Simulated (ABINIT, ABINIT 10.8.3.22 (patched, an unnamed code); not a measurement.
## Converging GW for RbBr (Fm-3m) in ABINIT

What does each rung of G0W0 on RbBr (Fm-3m) cost, and what does it buy?

Program: ABINIT 10.8.3.22 (patched build). Level of theory: PBE and many-body steps on it, plane waves. Results are calculated unless marked as measured.

The database entry behind the starting cell differs from later determinations by our own check (about 0.5 % short), so it need not match the best structure at ambient conditions.

## 1. Starting point

Symmetry: Fm-3m, No. 225, cubic system. Conventional cell: a = 6.854 Å, b = 6.854 Å, c = 6.854 Å, α = 90.00°, β = 90.00°, γ = 90.00°. Nearest to Rb lie 6 Br at 3.43 Å. Nearest to Br lie 6 Rb at 3.43 Å. Farther neighbours and most contacts between anions are not listed.

The cell and positions come from the Crystallography Open Database and are kept as given unless a step says otherwise.

## 2. Empty states on the mesh, 4×4×4 mesh, 150 bands

This step: ABINIT 10.8.3.22 (patched build); DFT, PBE, plane waves, norm-conserving pseudopotentials.

The sums over transitions need many empty states on a uniform mesh; this step solves for them.

The input, run.abi:

```
acell 3*1.0 Angstrom
rprim 
  0.000000000000 3.427000000000 3.427000000000
  3.427000000000 0.000000000000 3.427000000000
  3.427000000000 3.427000000000 -0.000000000000
ntypat 2
znucl 37 35
natom 2
typat 1 2
xred 
  0.000000000000 0.000000000000 0.000000000000
  0.500000000000 0.500000000000 0.500000000000
pp_dirpath "pseudos"
pseudos "Rb.upf, Br.upf"
ecut 19
ngkpt 4 4 4
nshiftk 1
shiftk 0 0 0
kptopt 1
chksymbreak 0
iscf -2
irdden 1
istwfk *1
nband 150
nbdbuf 12
tolwfr 1e-09
nstep 60
prtvol 0
indata_prefix "in"
outdata_prefix "out"
tmpdata_prefix "tmp"
```

The run is started by

```bash
abinit run.abi > log
```

Numbers of over 12 decimals in the logs are rounded to 6 here.

Output:

```text
.Version 10.8.3.22 of ABINIT. v10.8.2 released Aug 2026.

 Symmetries : space group Fm -3 m (#225); Bravais cF (face-center cubic)
[... echo of the input left out ...]
== DATASET  1 ==================================================================
-   mpi_nproc: 1, omp_nthreads: -1 (-1 if OMP is not activated)

--- !DatasetInfo
iteration_state: {dtset: 1, }
dimensions: {natom: 2, nkpt: 8, mband: 150, nsppol: 1, nspinor: 1, nspden: 1, mpw: 2180, }
cutoff_energies: {ecut:  19.0, pawecutdg:  -1.0, }
[...]
2.66808    2.66808    2.67537    2.67537    2.67537    2.67807    2.67807    2.67807
   2.69474    2.69474    2.69812    2.69812    2.69812    2.75193    2.84100    2.84101
   2.84102    2.84934    2.88254    2.91492    2.91569    2.92434
 prteigrs : prtvol=0 or 1, do not print more k-points.

== END DATASET(S) ==============================================================
================================================================================

 -outvars: echo values of variables after computation  --------
            nband         150
             nkpt           8
          spgroup         225
 [... the other variables as echoed above ...]

 Calculation completed.
```

The job ended after 69 s (1 MPI rank of Arm Neoverse V2, shared host; peak memory 0.1 GiB).

This step gave:

```yaml
gap: 4.364 eV
k_of_the_valence_top: 0, 0, 0
k_of_the_conduction_bottom: 0, 0, 0
least_direct_gap: 4.364 eV
k_points_computed: 8
lowest_point_of_the_top_converged_band_above_the_valence_top: 74.3693 eV
```

On this mesh the gap is 4.364 eV.

The density comes from a self-consistent run that is not shown.

## 3. Screening, 4×4×4 mesh, 24 bands, screening to 62.6 eV

The RPA dielectric matrix is built and inverted for each q.

This step: RPA screening on PBE, plane waves, norm-conserving pseudopotentials.

Changes to run.abi since step 2:

```diff
@@ -20,10 +20,11 @@
 chksymbreak 0
-iscf -2
-irdden 1
 istwfk *1
-nband 150
-nbdbuf 12
-tolwfr 1e-09
-nstep 60
-prtvol 0
+occopt 1
+irdwfk 1
+optdriver 3
+nband 24
+ecuteps 2.3
+inclvkb 2
+awtr 1
+symchi 1
 indata_prefix "in"
```

The run is started by

```bash
abinit run.abi > log
```

Output:

```text
.Version 10.8.3.22 of ABINIT. v10.8.2 released Aug 2026.

 Symmetries : space group Fm -3 m (#225); Bravais cF (face-center cubic)
[... echo of the input left out ...]
== DATASET  1 ==================================================================
-   mpi_nproc: 1, omp_nthreads: -1 (-1 if OMP is not activated)

--- !DatasetInfo
iteration_state: {dtset: 1, }
dimensions: {natom: 2, nkpt: 8, mband: 24, nsppol: 1, nspinor: 1, nspden: 1, mpw: 2180, }
cutoff_energies: {ecut:  19.0, pawecutdg:  -1.0, }
electrons: {nelect:   1.60000000E+01, charge:   0.00000000E+00, occopt:   1.00000000E+00, tsmear:   1.00000000E-02, }

 SCREENING: Calculation of the susceptibility and dielectric matrices

 Based on a program developped by R.W. Godby, V. Olevano, G. Onida, and L. Reining.
 Incorporated in ABINIT by V. Olevano, G.-M. Rignanese, and M. Torrent.
.Using double precision arithmetic ; gwpc =  8

[... cell and pseudopotentials left out ...]
--------------------------------------------------------------------------------

 ==== K-mesh for the wavefunctions ====
 Number of points in the irreducible wedge :     8
[... list of points left out ...]
 Together with 48 symmetry operations and time-reversal symmetry
 yields    64 points in the full Brillouin Zone.

 ==== Q-mesh for the screening function ====
 Number of points in the irreducible wedge :     8
[... list of points left out ...]
 Together with 48 symmetry operations and time-reversal symmetry
 yields    64 points in the full Brillouin Zone.

 setmesh: FFT mesh size selected  =    25x   25x   25
          total number of points  =        15625

 vcoul_init : cutoff-mode = AUXILIARY_FUNCTION
 q-points for optical limit:   1
     1)      0.000010    0.000020    0.000030

- screening: taking advantage of time-reversal symmetry
- Maximum band index for partially occupied states nbvw = 8
- Remaining bands to be divided among processors   nbcw = 16
- Number of bands treated by each node ~16

 Number of electrons calculated from density =   16.0000; Expected =   16.0000
 average of density, n =  0.029454
 r_s =    2.0087
 omega_plasma =   16.5551 [eV]

 calculating chi0 at frequencies [eV] :
  1    0.000000E+00    0.000000E+00
  2    0.000000E+00    1.655507E+01

--------------------------------------------------------------------------------
  q-point number  1        q = ( 0.000000, 0.000000, 0.000000) [r.l.u.]
--------------------------------------------------------------------------------
[... chi0 elements left out ...]
 For q-point:  0.000010 0.000020 0.000030
  dielectric constant =   2.3505
  dielectric constant without local fields =   2.7962

  Average fulfillment of the sum rule on Im[epsilon] for q-point    1 :     36.09  [%]
[... wings left out ...]
  q-point number  2        q = ( 0.250000, 0.000000, 0.000000) [r.l.u.]
--------------------------------------------------------------------------------
[... chi0 elements left out ...]
  Average fulfillment of the sum rule on Im[epsilon] for q-point    2 :     68.53  [%]

 [... 6 further q-points ...]
```

Wall time 5.7 s (1 MPI rank); peak memory 0.12 GiB.

Numbers from this step:

| Property | Result |
| --- | --- |
| ε∞ with local fields, on this mesh, along the program's q direction | 2.350 |
| the same without local fields | 2.796 |
| plasma frequency | 16.56 eV |
| plane waves in the screening matrix | 89 |

Local fields lower ε∞ by 16 %.

## 4. 24 bands, 62.6 eV

The self-energy is evaluated for the states that the input lists, and the levels follow from it, in one-shot runs by the linearised quasiparticle equation.

This step: G0W0 on PBE, plane waves, norm-conserving pseudopotentials.

Changes to run.abi since step 3:

```diff
@@ -23,8 +23,15 @@
 irdwfk 1
-optdriver 3
+optdriver 4
 nband 24
+gwcalctyp 0
+ecutsigx 19
+symsigma 1
+nkptgw 1
+kptgw 
+  0.0000000000 0.0000000000 0.0000000000
+bdgw 
+  6 12
 ecuteps 2.3
-inclvkb 2
-awtr 1
-symchi 1
+irdscr 1
+ppmodel 1
 indata_prefix "in"
```

The run is started by

```bash
abinit run.abi > log
```

Output:

```text
.Version 10.8.3.22 of ABINIT. v10.8.2 released Aug 2026.

 Symmetries : space group Fm -3 m (#225); Bravais cF (face-center cubic)
[... echo of the input left out ...]
== DATASET  1 ==================================================================
-   mpi_nproc: 1, omp_nthreads: -1 (-1 if OMP is not activated)

--- !DatasetInfo
iteration_state: {dtset: 1, }
dimensions: {natom: 2, nkpt: 8, mband: 24, nsppol: 1, nspinor: 1, nspden: 1, mpw: 2180, }
cutoff_energies: {ecut:  19.0, pawecutdg:  -1.0, }
electrons: {nelect:   1.60000000E+01, charge:   0.00000000E+00, occopt:   1.00000000E+00, tsmear:   1.00000000E-02, }

 SIGMA: Calculation of the GW corrections

 Based on a program developped by R.W. Godby, V. Olevano, G. Onida, and L. Reining.
 Incorporated in ABINIT by V. Olevano, G.-M. Rignanese, and M. Torrent.
.Using double precision arithmetic ; gwpc =  8

[... cell and pseudopotentials left out ...]
--------------------------------------------------------------------------------

 ==== K-mesh for the wavefunctions ====
 Number of points in the irreducible wedge :     8
[... list of points left out ...]
 Together with 48 symmetry operations and time-reversal symmetry
 yields    64 points in the full Brillouin Zone.

 ==== Q-mesh for screening function ====
 Number of points in the irreducible wedge :     8
[... list of points left out ...]
 Together with 48 symmetry operations and time-reversal symmetry
 yields    64 points in the full Brillouin Zone.

 vcoul_init : cutoff-mode = AUXILIARY_FUNCTION
 q-points for optical limit:   1
     1)      0.000010    0.000020    0.000030
 setmesh: FFT mesh size selected  =    36x   36x   36
          total number of points  =        46656

 Number of electrons calculated from density =   16.0000; Expected =   16.0000
 average of density, n =  0.029454
 r_s =    2.0087
 omega_plasma =   16.5551 [eV]

 === KS Band Gaps ===
  >>>> For spin  1
   Minimum direct gap =   4.3636 [eV], located at k-point      :   0.0000  0.0000  0.0000
   Fundamental gap    =   4.3636 [eV], Top of valence bands at :   0.0000  0.0000  0.0000
                                       Bottom of conduction at :   0.0000  0.0000  0.0000
 SIGMA fundamental parameters:
 PLASMON POLE MODEL  1
 number of plane-waves for SigmaX                 2109
 number of plane-waves for SigmaC and W             89
 number of plane-waves for wavefunctions          2109
 number of bands                                    24
 number of independent spin polarizations            1
 number of spinorial components                      1
 number of k-points in IBZ                           8
 number of q-points in IBZ                           8
 number of symmetry operations                      48
 number of k-points in BZ                           64
 number of q-points in BZ                           64
 number of frequencies for dSigma/dE                 9
 frequency step for dSigma/dE [eV]                0.25
 number of omega for Sigma on real axis              0
 max omega for Sigma on real axis  [eV]           0.00
 zcut for avoiding poles [eV]                     0.10

 EPSILON^-1 parameters (SCR file):
 dimension of the eps^-1 matrix on file             89
 dimension of the eps^-1 matrix used                89
 number of plane-waves for wavefunctions          2109
 number of bands                                    24
 number of q-points in IBZ                           8
 number of frequencies                               2
 number of real frequencies                          1
 number of imag frequencies                          1

 matrix elements of self-energy operator (all in [eV])

 Perturbative Calculation

--- !SelfEnergy_ee
iteration_state: {dtset: 1, }
kpoint     : [   0.000,    0.000,    0.000, ]
spin       : 1
KS_gap     :    4.364
QP_gap     :    6.535
Delta_QP_KS:    2.171
data: !SigmaeeData |
     Band     E0 <VxcDFT>   SigX SigC(E0)      Z dSigC/dE  Sig(E)    E-E0       E
        6  -1.042 -12.668 -16.491   2.502   0.826  -0.211 -13.758  -1.090  -2.132
        7  -1.042 -12.668 -16.491   2.502   0.826  -0.211 -13.758  -1.090  -2.132
        8  -1.042 -12.668 -16.491   2.502   0.826  -0.211 -13.758  -1.090  -2.132
        9   3.322  -6.375  -2.894  -2.249   0.878  -0.139  -5.294   1.081   4.403
       10   6.243  -7.381  -3.248  -2.050   0.878  -0.139  -5.552   1.828   8.072
       11   6.243  -7.381  -3.248  -2.050   0.878  -0.139  -5.552   1.828   8.072
       12   6.243  -7.381  -3.248  -2.050   0.878  -0.139  -5.552   1.828   8.072

== END DATASET(S) ==============================================================
================================================================================

 -outvars: echo values of variables after computation  --------
           etotal      0.0000000000E+00
            nband          24
             nkpt           8
          spgroup         225
 [... the other variables as echoed above ...]

 Calculation completed.
```

Wall time 2.4 s (1 MPI rank); peak memory 0.14 GiB.

Numbers from this step:

```yaml
g0w0_gap_on_the_points_computed: 6.535 eV
starting_gap_on_the_mesh: 4.364 eV
k_of_the_valence_top: 0, 0, 0
k_of_the_conduction_bottom: 0, 0, 0
z_at_the_valence_top: 0.826
z_at_the_conduction_bottom: 0.878
least_direct_g0w0_gap_on_the_computed_points: 6.535 eV
```

The gap on the mesh goes from 4.36 eV to 6.54 eV, a correction of +2.17 eV.

## 5. Screening, 4×4×4 mesh, 61 bands, screening to 114.3 eV

This step: RPA screening on PBE, plane waves, norm-conserving pseudopotentials.

Changes to run.abi since step 4:

```diff
@@ -23,15 +23,8 @@
 irdwfk 1
-optdriver 4
-nband 24
-gwcalctyp 0
-ecutsigx 19
-symsigma 1
-nkptgw 1
-kptgw 
-  0.0000000000 0.0000000000 0.0000000000
-bdgw 
-  6 12
-ecuteps 2.3
-irdscr 1
-ppmodel 1
+optdriver 3
+nband 61
+ecuteps 4.2
+inclvkb 2
+awtr 1
+symchi 1
 indata_prefix "in"
```

The run is started by

```bash
abinit run.abi > log
```

Output:

```text
.Version 10.8.3.22 of ABINIT. v10.8.2 released Aug 2026.

 Symmetries : space group Fm -3 m (#225); Bravais cF (face-center cubic)
[... echo of the input left out ...]
== DATASET  1 ==================================================================
-   mpi_nproc: 1, omp_nthreads: -1 (-1 if OMP is not activated)

--- !DatasetInfo
iteration_state: {dtset: 1, }
dimensions: {natom: 2, nkpt: 8, mband: 61, nsppol: 1, nspinor: 1, nspden: 1, mpw: 2180, }
cutoff_energies: {ecut:  19.0, pawecutdg:  -1.0, }
electrons: {nelect:   1.60000000E+01, charge:   0.00000000E+00, occopt:   1.00000000E+00, tsmear:   1.00000000E-02, }

 SCREENING: Calculation of the susceptibility and dielectric matrices

 Based on a program developped by R.W. Godby, V. Olevano, G. Onida, and L. Reining.
 Incorporated in ABINIT by V. Olevano, G.-M. Rignanese, and M. Torrent.
.Using double precision arithmetic ; gwpc =  8

[... cell and pseudopotentials left out ...]
--------------------------------------------------------------------------------

 ==== K-mesh for the wavefunctions ====
 Number of points in the irreducible wedge :     8
[... list of points left out ...]
 Together with 48 symmetry operations and time-reversal symmetry
 yields    64 points in the full Brillouin Zone.

 ==== Q-mesh for the screening function ====
 Number of points in the irreducible wedge :     8
[... list of points left out ...]
 Together with 48 symmetry operations and time-reversal symmetry
 yields    64 points in the full Brillouin Zone.

 setmesh: FFT mesh size selected  =    27x   27x   27
          total number of points  =        19683

 vcoul_init : cutoff-mode = AUXILIARY_FUNCTION
 q-points for optical limit:   1
     1)      0.000010    0.000020    0.000030

- screening: taking advantage of time-reversal symmetry
- Maximum band index for partially occupied states nbvw = 8
- Remaining bands to be divided among processors   nbcw = 53
- Number of bands treated by each node ~53

 Number of electrons calculated from density =   16.0000; Expected =   16.0000
 average of density, n =  0.029454
 r_s =    2.0087
 omega_plasma =   16.5551 [eV]

 calculating chi0 at frequencies [eV] :
  1    0.000000E+00    0.000000E+00
  2    0.000000E+00    1.655507E+01

--------------------------------------------------------------------------------
  q-point number  1        q = ( 0.000000, 0.000000, 0.000000) [r.l.u.]
--------------------------------------------------------------------------------
[... chi0 elements left out ...]
 For q-point:  0.000010 0.000020 0.000030
  dielectric constant =   2.3578
  dielectric constant without local fields =   2.8343

  Average fulfillment of the sum rule on Im[epsilon] for q-point    1 :     69.84  [%]
[... wings left out ...]
  q-point number  2        q = ( 0.250000, 0.000000, 0.000000) [r.l.u.]
--------------------------------------------------------------------------------
[... chi0 elements left out ...]
  Average fulfillment of the sum rule on Im[epsilon] for q-point    2 :     86.40  [%]

 [... 6 further q-points ...]
```

The job ended after 25 s (1 MPI rank; peak memory 0.23 GiB).

Numbers from this step:

| Property | Result |
| --- | --- |
| ε∞ with local fields, on this mesh, along the program's q direction | 2.358 |
| the same without local fields | 2.834 |
| plasma frequency | 16.56 eV |
| plane waves in the screening matrix | 229 |

(Part 1 of 2 ends here.)

[Paths, hosts, dates, memory and timing lines, banners, echoed tables and standing remarks are left out of the program output.]

[Logs are printed without paths, hosts, clocks, repeated set-up lines and the standing remarks that a program may print on its own settings, such as how far it seeks lower states.]

[Runs of the session that timed out or met a known fault of the program may be left out.]

[Hosts, paths, dates, database ids (printed as entryN), source tags and the programs' standing remarks are cut or masked in the printed files.]

[G0W0 gaps are taken among the corrected bands and points alone; a level outside them can change the order at an edge.]

[Where the unnamed code stands beside ABINIT at settings called matched, ABINIT's density can come from a denser mesh and the files from another edition; pairs whose starting gaps differed by over 0.03 eV were left out, so agreement reads better than it is.]
